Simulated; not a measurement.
# HfS2 (P-3m1): ε∞ along the axis against strain, fitted and tested on a withheld row

System: HfS2 (P-3m1), 2 S and 1 Hf in the cell. From the study “HfS2 (P-3m1): modes against uniaxial strain along c”.

Method: DFT PBE+D3(BJ), scalar-relativistic, plane waves, PAW; PAW set soft_1. Settings shared by all rows: cutoff 420 eV. Spin-orbit coupling is left out, which can matter for the heavy elements here. Only the zone centre was solved, so an instability at another wavevector cannot show here.

Stress is positive in compression; energies are extrapolated to zero smearing, and E0 is that at rest; the edges not held and the atoms are relaxed in each cell.

Results; the value marked ? is withheld:

```
strain (%)  ε∞ along the axis
        -4              6.556
        -3              6.373
        -2                  ?
        -1              5.990
         0              5.798
         1              5.609
         2              5.424
         3              5.245
         4              5.071
```

**Question.** What ε∞ along the axis should the row at strain = -2 % hold? Fit a suitable law to the other rows.

**Law.** No simple law fixes how ε∞ follows the strain; it is smooth while the state stays the same, so a cubic is fitted. In symbols, ε∞ = c0 + c1 x + c2 x² + c3 x³, x in %.

**Fit.** Least squares on 8 rows gives c0 = 5.79888, c1 = -0.19086, c2 = 9.6562e-4 and c3 = 3.2576e-4.

```
strain (%)  computed     fit  computed − fit
        -4     6.556  6.5569         -0.0009
        -3     6.373  6.3714          0.0016
        -1     5.990  5.9904         -0.0004
         0     5.798  5.7989         -0.0009
         1     5.609  5.6093         -0.0003
         2     5.424  5.4236          0.0004
         3     5.245  5.2438          0.0012
         4     5.071  5.0717         -0.0007
```

At zero strain ε∞ changes by -3.29 % for each percent of strain.

**Prediction.** At strain = -2 % the law predicts 6.1819. The computed value is 6.183, 0.0011 above the prediction (under 0.1 % of it). The row lies between fitted rows, so this is an interpolation. The miss is about equal to the rms residual of the fit, 0.0009.

Wall times in the study that this comes from, which may hold more runs than are used here (PBE+D3(BJ), HfS2, 3 atoms, cutoff 420 eV), all on 4 threads of Arm Neoverse V2, shared host:

| run | k-mesh | runs | wall time |
| --- | --- | --- | --- |
| cell relaxation | 9×9×6 | 1 | 12 s |
| cell relaxation | 12×12×8 | 9 | 10 to 32 s each |
| DFPT phonons | 12×12×8 | 9 | 2.1 to 2.2 min each |

[Logs are printed without paths, hosts, clocks, repeated set-up lines and the standing remarks that a program may print on its own settings, such as how far it seeks lower states.]

[Hosts, paths, dates, database ids (printed as entryN), source tags and the programs' standing remarks are cut or masked in the printed files.]
